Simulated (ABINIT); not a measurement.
# Quasiparticle gap of AlN (P6_3/mmc) in ABINIT, part 2 of 3

How does a plane-wave GW calculation on AlN (P6_3/mmc) run from the first input to the gap?

ABINIT 10.8.3; LDA and many-body steps on it, plane waves. Known limits of the many-body steps: not at the basis limit; coarse k mesh.

So far. Step 2 (Ground state): The gap is direct, at Γ.

**3. Bands along the symmetry lines**

Level of this step: DFT, LDA, plane waves, norm-conserving pseudopotentials (ABINIT).

The cheap functional maps the bands first; the places of the edges decide which points the dearer methods must see.

File run.abi:

```
acell 3*1.0 Angstrom
rprim 
  3.312115741816 -0.000000000004 0.000000000000
  -1.656057870905 2.868376372688 0.000000000000
  0.000000000000 0.000000000000 4.187563000000
ntypat 2
znucl 13 7
natom 4
typat 1 1 2 2
xred 
  0.333333333333 0.666666666667 0.750000000000
  0.666666666667 0.333333333333 0.250000000000
  0.333333333333 0.666666666667 0.250000000000
  0.666666666667 0.333333333333 0.750000000000
pp_dirpath "pseudos"
pseudos "Al.upf, N.upf"
ecut 36
iscf -2
irdden 1
kptopt 0
nkpt 75
kpt 
  0.00000000 0.00000000 0.00000000
  0.06250000 0.00000000 0.00000000
  0.12500000 0.00000000 0.00000000
  0.18750000 0.00000000 0.00000000
  0.25000000 0.00000000 0.00000000
  0.31250000 0.00000000 0.00000000
  0.37500000 0.00000000 0.00000000
  0.43750000 0.00000000 0.00000000
  0.50000000 0.00000000 0.00000000
  0.47916667 0.04166667 0.00000000
  0.45833333 0.08333333 0.00000000
  0.43750000 0.12500000 0.00000000
  0.41666666 0.16666666 0.00000000
  0.39583333 0.20833333 0.00000000
  0.37500000 0.25000000 0.00000000
  0.35416666 0.29166666 0.00000000
  0.33333333 0.33333333 0.00000000
  0.29166666 0.29166666 0.00000000
  0.25000000 0.25000000 0.00000000
  0.20833333 0.20833333 0.00000000
  0.16666666 0.16666666 0.00000000
  0.12500000 0.12500000 0.00000000
  0.08333333 0.08333333 0.00000000
  0.04166667 0.04166667 0.00000000
  0.00000000 0.00000000 0.00000000
  0.00000000 0.00000000 0.06250000
  0.00000000 0.00000000 0.12500000
  0.00000000 0.00000000 0.18750000
  0.00000000 0.00000000 0.25000000
  0.00000000 0.00000000 0.31250000
  0.00000000 0.00000000 0.37500000
  0.00000000 0.00000000 0.43750000
  0.00000000 0.00000000 0.50000000
  0.06250000 0.00000000 0.50000000
  0.12500000 0.00000000 0.50000000
  0.18750000 0.00000000 0.50000000
  0.25000000 0.00000000 0.50000000
  0.31250000 0.00000000 0.50000000
  0.37500000 0.00000000 0.50000000
  0.43750000 0.00000000 0.50000000
  0.50000000 0.00000000 0.50000000
  0.47916667 0.04166667 0.50000000
  0.45833333 0.08333333 0.50000000
  0.43750000 0.12500000 0.50000000
  0.41666666 0.16666666 0.50000000
  0.39583333 0.20833333 0.50000000
  0.37500000 0.25000000 0.50000000
  0.35416666 0.29166666 0.50000000
  0.33333333 0.33333333 0.50000000
  0.29166666 0.29166666 0.50000000
  0.25000000 0.25000000 0.50000000
  0.20833333 0.20833333 0.50000000
  0.16666666 0.16666666 0.50000000
  0.12500000 0.12500000 0.50000000
  0.08333333 0.08333333 0.50000000
  0.04166667 0.04166667 0.50000000
  0.00000000 0.00000000 0.50000000
  0.50000000 0.00000000 0.50000000
  0.50000000 0.00000000 0.43750000
  0.50000000 0.00000000 0.37500000
  0.50000000 0.00000000 0.31250000
  0.50000000 0.00000000 0.25000000
  0.50000000 0.00000000 0.18750000
  0.50000000 0.00000000 0.12500000
  0.50000000 0.00000000 0.06250000
  0.50000000 0.00000000 0.00000000
  0.33333333 0.33333333 0.50000000
  0.33333333 0.33333333 0.43750000
  0.33333333 0.33333333 0.37500000
  0.33333333 0.33333333 0.31250000
  0.33333333 0.33333333 0.25000000
  0.33333333 0.33333333 0.18750000
  0.33333333 0.33333333 0.12500000
  0.33333333 0.33333333 0.06250000
  0.33333333 0.33333333 0.00000000
istwfk *1
nband 15
nbdbuf 2
tolwfr 1e-08
nstep 40
prtwf 0
prtvol 0
indata_prefix "in"
outdata_prefix "out"
tmpdata_prefix "tmp"
```

On the command line:

```bash
> OMP_NUM_THREADS=1 mpirun -n 4 abinit run.abi > log
```

Numbers of over 12 decimals in the logs are rounded to 6 here.

The program printed:

```text
.Version 10.8.3 of ABINIT. v10.8.2 released Aug 2026.

 Symmetries : space group P6_3/m m c (#194); Bravais hP (primitive hexag.)
[... echo of the input left out ...]
== DATASET  1 ==================================================================
-   mpi_nproc: 4, omp_nthreads: 1 (-1 if OMP is not activated)

--- !DatasetInfo
iteration_state: {dtset: 1, }
dimensions: {natom: 4, nkpt: 75, mband: 15, nsppol: 1, nspinor: 1, nspden: 1, mpw: 2805, }
cutoff_energies: {ecut:  36.0, pawecutdg:  -1.0, }
electrons: {nelect:   1.60000000E+01, charge:   0.00000000E+00, occopt:   1.00000000E+00, tsmear:   1.00000000E-02, }

 Real(R)+Recip(G) space primitive vectors, cartesian coordinates (Bohr,Bohr^-1):
 R(1)=  6.2589916  0.0000000  0.0000000  G(1)=  0.1597701  0.0922433  0.0000000
 R(2)= -3.1294958  5.4204458  0.0000000  G(2)=  0.0000000  0.1844867  0.0000000
 R(3)=  0.0000000  0.0000000  7.9133472  G(3)=  0.0000000  0.0000000  0.1263688
 Unit cell volume ucvol=  2.6847237E+02 bohr^3
 Angles (23,13,12)=  9.00000000E+01  9.00000000E+01  1.20000000E+02 degrees

 getcut: wavevector=  0.0000  0.0000  0.0000  ngfft=  36  36  45
         ecut(hartree)=     36.000   => boxcut(ratio)=   2.05862

--- Pseudopotential description ------------------------------------------------
- Al Generated using ONCVPSP code by D. R. Hamann
- 13.00000   3.00000  180309                  znucl, zion, pspdat
12 -1012 2 -1 1854                            pspcod,pspxc,lmax,lloc,mmax
     nproj     2     2     2
  pspatm : epsatm=    0.57439143
         --- l  ekb(1:nproj) -->
             0    5.725870    0.726131
             1    6.190420    0.914022
             2   -4.229503   -0.925599
 pspatm: atomic psp has been read  and splines computed

- N Generated using ONCVPSP code by D. R. Hamann
-  7.00000   5.00000  180309                  znucl, zion, pspdat
12 -1012 1 -1 1058                            pspcod,pspxc,lmax,lloc,mmax
     nproj     2     2     0
  pspatm : epsatm=    5.30777321
         --- l  ekb(1:nproj) -->
[...]
pspatm: atomic psp has been read  and splines computed

--------------------------------------------------------------------------------

================================================================================
 prteigrs : about to open file out_EIG
 Non-SCF case, kpt    1 (  0.00000  0.00000  0.00000), residuals and eigenvalues=
  3.10E-09  5.30E-09  5.20E-09  2.03E-09  5.71E-09  5.97E-09  9.35E-09  3.14E-09
  7.81E-09  7.81E-09  1.41E-09  4.52E-09  6.11E-09  2.07E-05  3.53E-04
 -3.3554E-01 -1.9833E-01  2.1603E-02  1.5479E-01  1.5479E-01  2.1596E-01
  2.1596E-01  2.7484E-01  3.9603E-01  4.3142E-01  5.7190E-01  5.7190E-01
[...]
Non-SCF case, kpt    2 (  0.06250  0.00000  0.00000), residuals and eigenvalues=
  8.25E-09  2.47E-09  1.91E-09  3.40E-09  3.54E-09  3.34E-09  5.76E-09  5.25E-09
[...]
Non-SCF case, kpt   74 (  0.33333  0.33333  0.06250), residuals and eigenvalues=
[...]
Non-SCF case, kpt   75 (  0.33333  0.33333  0.00000), residuals and eigenvalues=
[...]
-2.3984E-01 -2.3984E-01  2.7583E-02  1.0839E-01  1.0839E-01  1.3657E-01
  1.3657E-01  1.8141E-01  4.6324E-01  4.9807E-01  5.9167E-01  5.9167E-01
[...]
--- !ResultsGS
iteration_state: {dtset: 1, }
comment   : Summary of ground state results
lattice_vectors:
- [  6.2589916,  -0.0000000,   0.0000000, ]
- [ -3.1294958,   5.4204458,   0.0000000, ]
- [  0.0000000,   0.0000000,   7.9133472, ]
lattice_lengths: [   6.25899,    6.25899,    7.91335, ]
lattice_angles: [ 90.000,  90.000, 120.000, ] # degrees, (23, 13, 12)
lattice_volume:   2.6847237E+02
convergence: {deltae:  0.000E+00, res2:  0.000E+00, residm:  9.997E-09, diffor:  0.000E+00, }
etotal    :  -2.56715052E+01
entropy   :   0.00000000E+00
fermie    :   2.74842722E-01
cartesian_stress_tensor: null
pressure_GPa: null
xred      :
- [  3.3333E-01,   6.6667E-01,   7.5000E-01, Al]
- [  6.6667E-01,   3.3333E-01,   2.5000E-01, Al]
- [  3.3333E-01,   6.6667E-01,   2.5000E-01,  N]
- [  6.6667E-01,   3.3333E-01,   7.5000E-01,  N]
cartesian_forces: null
force_length_stats: {min: null, max: null, mean: null, }

 Integrated electronic density in atomic spheres:
 ------------------------------------------------
 Atom  Sphere_radius  Integrated_density
[...]
================================================================================

 ----iterations are completed or convergence reached----

 Mean square residual over all n,k,spin=   52.450E-10; max=  99.965E-10
 reduced coordinates (array xred) for    4 atoms
[...]
0.333333333333      0.666666666667      0.250000000000
       0.666666666667      0.333333333333      0.750000000000

 cartesian coordinates (angstrom) at end:
    1      2e-12     1.912251     3.140672
    2      1.656058     0.956125     1.046891
    3      2e-12     1.912251     1.046891
    4      1.656058     0.956125     3.140672
 length scales=  1.889726125908  1.889726125908  1.889726125908 bohr
              =  1.000000000000  1.000000000000  1.000000000000 angstroms
 prteigrs : about to open file out_EIG
 Eigenvalues (hartree) for nkpt=  75  k points:
 kpt#   1, nband= 15, wtk=  1.00000, kpt=  0.0000  0.0000  0.0000 (reduced coord)
[...]
kpt#   2, nband= 15, wtk=  1.00000, kpt=  0.0625  0.0000  0.0000 (reduced coord)
[...]
kpt#   3, nband= 15, wtk=  1.00000, kpt=  0.1250  0.0000  0.0000 (reduced coord)
[...]
kpt#  74, nband= 15, wtk=  1.00000, kpt=  0.3333  0.3333  0.0625 (reduced coord)
  -0.23955   -0.23955    0.02852    0.09800    0.09800    0.14768    0.14768    0.17862
   0.46661    0.49866    0.59172    0.59172    0.68049    0.69609    0.69609
 kpt#  75, nband= 15, wtk=  1.00000, kpt=  0.3333  0.3333  0.0000 (reduced coord)
  -0.23984   -0.23984    0.02758    0.10839    0.10839    0.13657    0.13657    0.18141
   0.46324    0.49807    0.59167    0.59167    0.68043    0.70901    0.71080

== END DATASET(S) ==============================================================
================================================================================

 -outvars: echo values of variables after computation  --------
            nband          15
             nkpt          75
          spgroup         194
 [... the other variables as echoed above ...]

 Calculation completed.
```

Elapsed: 16 s, on 4 MPI ranks of Arm Neoverse V1, shared host; peak memory 0.29 GiB; 62 s of CPU time.

This step gave:

| Quantity | Value |
| --- | --- |
| gap | 3.298 eV |
| k of the valence top | 0, 0, 0 |
| k of the conduction bottom | 0, 0, 0 |
| least direct gap | 3.298 eV |

The gap is 3.298 eV, as in the run before at this level.

The electronic bands at the labelled points (eV, zero at the top of the highest filled band; v1 is the highest filled band, c1 the lowest empty one):

```
    point     v4     v3     v2     v1    c1    c2    c3    c4
        Γ  -3.27  -1.60  -1.60   0.00  3.30  4.26  8.08  8.08
  halfway  -3.98  -3.21  -1.44  -1.11  4.64  5.98  7.59  8.71
        M  -4.49  -4.32  -2.89  -1.46  3.74  7.01  7.12  9.15
  halfway  -4.49  -4.27  -3.08  -2.02  4.87  5.85  7.89  8.76
        K  -4.53  -3.76  -3.76  -2.54  5.13  6.07  8.62  8.62
  halfway  -4.93  -2.99  -1.74  -1.42  5.23  6.51  7.08  7.65
        Γ  -3.27  -1.60  -1.60   0.00  3.30  4.26  8.08  8.08
  halfway  -3.04  -1.86  -1.86  -1.38  4.39  4.91  7.84  7.84
        A  -2.47  -2.47  -2.47  -2.47  5.59  5.59  8.29  8.29
  halfway  -2.89  -2.89  -1.87  -1.87  5.29  5.29  8.92  8.92
        L  -3.25  -3.25  -1.74  -1.74  4.98  4.98  9.13  9.13
  halfway  -4.33  -4.33  -1.12  -1.12  5.74  5.74  8.84  8.84
        H  -5.16  -5.16  -0.81  -0.81  6.77  6.77  7.96  7.96
  halfway  -3.44  -3.44  -1.53  -1.53  5.52  5.52  8.83  8.83
        A  -2.47  -2.47  -2.47  -2.47  5.59  5.59  8.29  8.29
jump to L  -3.25  -3.25  -1.74  -1.74  4.98  4.98  9.13  9.13
  halfway  -4.16  -3.43  -2.08  -1.50  4.39  4.96  8.95  9.87
        M  -4.49  -4.32  -2.89  -1.46  3.74  7.01  7.12  9.15
jump to H  -5.16  -5.16  -0.81  -0.81  6.77  6.77  7.96  7.96
  halfway  -6.11  -3.53  -1.91  -1.91  6.20  6.32  8.47  8.47
        K  -4.53  -3.76  -3.76  -2.54  5.13  6.07  8.62  8.62
```

**4. Empty states on the mesh, 3×3×2 mesh, 28 bands**

The sums over transitions need many empty states on a uniform mesh; this step solves for them.

File run.abi:

```
acell 3*1.0 Angstrom
rprim 
  3.312115741816 -0.000000000004 0.000000000000
  -1.656057870905 2.868376372688 0.000000000000
  0.000000000000 0.000000000000 4.187563000000
ntypat 2
znucl 13 7
natom 4
typat 1 1 2 2
xred 
  0.333333333333 0.666666666667 0.750000000000
  0.666666666667 0.333333333333 0.250000000000
  0.333333333333 0.666666666667 0.250000000000
  0.666666666667 0.333333333333 0.750000000000
pp_dirpath "pseudos"
pseudos "Al.upf, N.upf"
ecut 36
ngkpt 3 3 2
nshiftk 1
shiftk 0 0 0
kptopt 1
chksymbreak 0
iscf -2
irdden 1
istwfk *1
nband 28
nbdbuf 4
tolwfr 1e-09
nstep 60
prtvol 0
indata_prefix "in"
outdata_prefix "out"
tmpdata_prefix "tmp"
```

The program printed:

```text
.Version 10.8.3 of ABINIT. v10.8.2 released Aug 2026.

 Symmetries : space group P6_3/m m c (#194); Bravais hP (primitive hexag.)
[... echo of the input left out ...]
== DATASET  1 ==================================================================
-   mpi_nproc: 4, omp_nthreads: 1 (-1 if OMP is not activated)

--- !DatasetInfo
iteration_state: {dtset: 1, }
dimensions: {natom: 4, nkpt: 6, mband: 28, nsppol: 1, nspinor: 1, nspden: 1, mpw: 2794, }
cutoff_energies: {ecut:  36.0, pawecutdg:  -1.0, }
electrons: {nelect:   1.60000000E+01, charge:   0.00000000E+00, occopt:   1.00000000E+00, tsmear:   1.00000000E-02, }

 Real(R)+Recip(G) space primitive vectors, cartesian coordinates (Bohr,Bohr^-1):
 R(1)=  6.2589916  0.0000000  0.0000000  G(1)=  0.1597701  0.0922433  0.0000000
 R(2)= -3.1294958  5.4204458  0.0000000  G(2)=  0.0000000  0.1844867  0.0000000
 R(3)=  0.0000000  0.0000000  7.9133472  G(3)=  0.0000000  0.0000000  0.1263688
 Unit cell volume ucvol=  2.6847237E+02 bohr^3
 Angles (23,13,12)=  9.00000000E+01  9.00000000E+01  1.20000000E+02 degrees

 getcut: wavevector=  0.0000  0.0000  0.0000  ngfft=  36  36  45
         ecut(hartree)=     36.000   => boxcut(ratio)=   2.05862

--- Pseudopotential description ------------------------------------------------
- Al Generated using ONCVPSP code by D. R. Hamann
- 13.00000   3.00000  180309                  znucl, zion, pspdat
12 -1012 2 -1 1854                            pspcod,pspxc,lmax,lloc,mmax
     nproj     2     2     2
  pspatm : epsatm=    0.57439143
         --- l  ekb(1:nproj) -->
             0    5.725870    0.726131
             1    6.190420    0.914022
             2   -4.229503   -0.925599
 pspatm: atomic psp has been read  and splines computed

- N Generated using ONCVPSP code by D. R. Hamann
-  7.00000   5.00000  180309                  znucl, zion, pspdat
12 -1012 1 -1 1058                            pspcod,pspxc,lmax,lloc,mmax
     nproj     2     2     0
  pspatm : epsatm=    5.30777321
         --- l  ekb(1:nproj) -->
[...]
pspatm: atomic psp has been read  and splines computed

--------------------------------------------------------------------------------

================================================================================
 prteigrs : about to open file out_EIG
 Non-SCF case, kpt    1 (  0.00000  0.00000  0.00000), residuals and eigenvalues=
  2.27E-10  9.56E-10  6.26E-10  1.36E-10  6.82E-10  1.99E-10  2.90E-10  6.89E-10
  4.25E-10  2.57E-10  1.37E-10  4.85E-10  1.72E-10  2.88E-10  1.82E-10  3.93E-10
  5.96E-10  6.97E-10  4.56E-10  9.35E-10  5.58E-10  7.78E-10  3.86E-10  3.78E-10
  1.11E-08  6.90E-08  2.58E-06  5.82E-06
 -3.3554E-01 -1.9833E-01  2.1603E-02  1.5479E-01  1.5479E-01  2.1596E-01
  2.1596E-01  2.7484E-01  3.9603E-01  4.3142E-01  5.7190E-01  5.7190E-01
  6.8118E-01  6.8118E-01  7.0279E-01  7.1188E-01  7.1188E-01  7.4011E-01
  8.6446E-01  8.6446E-01  9.0598E-01  9.4189E-01  1.0929E+00  1.0946E+00
  1.1681E+00  1.1681E+00  1.2553E+00  1.2553E+00
 prteigrs : prtvol=0 or 1, do not print more k-points.

--- !ResultsGS
iteration_state: {dtset: 1, }
comment   : Summary of ground state results
lattice_vectors:
- [  6.2589916,  -0.0000000,   0.0000000, ]
- [ -3.1294958,   5.4204458,   0.0000000, ]
- [  0.0000000,   0.0000000,   7.9133472, ]
lattice_lengths: [   6.25899,    6.25899,    7.91335, ]
lattice_angles: [ 90.000,  90.000, 120.000, ] # degrees, (23, 13, 12)
lattice_volume:   2.6847237E+02
convergence: {deltae:  0.000E+00, res2:  0.000E+00, residm:  9.837E-10, diffor:  0.000E+00, }
etotal    :  -2.56715052E+01
entropy   :   0.00000000E+00
fermie    :   2.74842722E-01
cartesian_stress_tensor: null
pressure_GPa: null
xred      :
- [  3.3333E-01,   6.6667E-01,   7.5000E-01, Al]
- [  6.6667E-01,   3.3333E-01,   2.5000E-01, Al]
- [  3.3333E-01,   6.6667E-01,   2.5000E-01,  N]
- [  6.6667E-01,   3.3333E-01,   7.5000E-01,  N]
cartesian_forces: null
force_length_stats: {min: null, max: null, mean: null, }

 Integrated electronic density in atomic spheres:
 ------------------------------------------------
 Atom  Sphere_radius  Integrated_density
[...]
================================================================================

 ----iterations are completed or convergence reached----

 Mean square residual over all n,k,spin=   47.158E-11; max=  98.374E-11
 reduced coordinates (array xred) for    4 atoms
[...]
0.333333333333      0.666666666667      0.250000000000
       0.666666666667      0.333333333333      0.750000000000

 cartesian coordinates (angstrom) at end:
    1      2e-12     1.912251     3.140672
    2      1.656058     0.956125     1.046891
    3      2e-12     1.912251     1.046891
    4      1.656058     0.956125     3.140672
 length scales=  1.889726125908  1.889726125908  1.889726125908 bohr
              =  1.000000000000  1.000000000000  1.000000000000 angstroms
 prteigrs : about to open file out_EIG
 Eigenvalues (hartree) for nkpt=   6  k points:
 kpt#   1, nband= 28, wtk=  0.05556, kpt=  0.0000  0.0000  0.0000 (reduced coord)
  -0.33554   -0.19833    0.02160    0.15479    0.15479    0.21596    0.21596    0.27484
   0.39603    0.43142    0.57190    0.57190    0.68118    0.68118    0.70279    0.71188
   0.71188    0.74011    0.86446    0.86446    0.90598    0.94189    1.09291    1.09464
   1.16813    1.16813    1.25532    1.25532
 prteigrs : prtvol=0 or 1, do not print more k-points.

== END DATASET(S) ==============================================================
================================================================================

 -outvars: echo values of variables after computation  --------
            nband          28
             nkpt           6
          spgroup         194
 [... the other variables as echoed above ...]

 Calculation completed.
```

The job ended after 4.8 s (4 MPI ranks; peak memory 0.24 GiB).

Numbers from this step:

```yaml
gap: 3.298 eV
k_of_the_valence_top: 0, 0, 0
k_of_the_conduction_bottom: 0, 0, 0
least_direct_gap: 3.298 eV
k_points_computed: 6
lowest_point_of_the_top_converged_band_above_the_valence_top: 22.00 eV
```

On this mesh the gap is 3.298 eV.

(Continued in part 3 of 3.)

[Paths, hosts, dates, memory and timing lines, banners, echoed tables and standing remarks are left out of the program output.]

[Logs are printed without paths, hosts, clocks, repeated set-up lines and the standing remarks that a program may print on its own settings, such as how far it seeks lower states.]

[Runs of the session that timed out or met a known fault of the program may be left out.]

[Hosts, paths, dates, database ids (printed as entryN), source tags and the programs' standing remarks are cut or masked in the printed files.]

[G0W0 gaps are taken among the corrected bands and points alone; a level outside them can change the order at an edge.]

[Where the unnamed code stands beside ABINIT at settings called matched, ABINIT's density can come from a denser mesh and the files from another edition; pairs whose starting gaps differed by over 0.03 eV were left out, so agreement reads better than it is.]
